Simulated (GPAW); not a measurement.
An input for GPAW 26.7.0 (AlCl3):

```python
import json
import numpy as np
from gpaw.mpi import world
from ase import Atoms
from gpaw import GPAW, PW, FermiDirac

atoms = Atoms(['Al', 'Al', 'Cl', 'Cl', 'Cl', 'Cl', 'Cl', 'Cl'],
    cell=[[5.9099524533, 0.0000000000, 0.0000000000],
      [-2.9509272939, 5.1205044777, 0.0000000000],
      [0.0000000000, 0.0000000000, 13.6000000000]],
    scaled_positions=[[0.5082452008, 0.8406452008, 0.5000000000],
      [0.8406452008, 0.5082452008, 0.5000000000],
      [0.8171399197, 0.1745199197, 0.4034888933],
      [0.1743704820, 0.5317504820, 0.5965111067],
      [0.5317504820, 0.1743704820, 0.5965111067],
      [0.1745199197, 0.8171399197, 0.4034888933],
      [0.8154721498, 0.8154721498, 0.5971550865],
      [0.5334182519, 0.5334182519, 0.4028449135]],
    pbc=(True, True, False))
calc = GPAW(mode=PW(450),
    xc='LDA',
    kpts={'size': (6, 6, 1), 'gamma': True},
    occupations=FermiDirac(0.001),
    nbands=-10,
    convergence={'density': 1e-6, 'bands': -3},
    maxiter=100,
    txt='gs.txt')
atoms.calc = calc
res = {'energy': atoms.get_potential_energy(), 'forces': atoms.get_forces(), 'stress': atoms.get_stress()}
kpts = calc.get_ibz_k_points()
res['kpts'] = kpts
res['eigenvalues'] = [calc.get_eigenvalues(kpt=k) for k in range(len(kpts))]
res['n_electrons'] = calc.get_number_of_electrons()
calc.write('gs.gpw')

if world.rank == 0:
    with open('result.json', 'w') as f:
        json.dump(res, f, default=lambda x: x.tolist())
```

```sh
mpirun -n 4 gpaw python run.py
```

**Question.** Estimate wall time and host memory on 4 MPI ranks of Arm Neoverse V2, shared host.

It took 44 s; on shared hardware allow 22 s to 89 s. Peak host memory was 1.1 GiB.

[Paths, hosts, dates, memory and timing lines, banners, echoed tables and standing remarks are left out of the program output.]

[Logs are printed without paths, hosts, clocks, repeated set-up lines and the standing remarks that a program may print on its own settings, such as how far it seeks lower states.]

[Runs of the session that timed out or met a known fault of the program may be left out.]

[Hosts, paths, dates, database ids (printed as entryN), source tags and the programs' standing remarks are cut or masked in the printed files.]
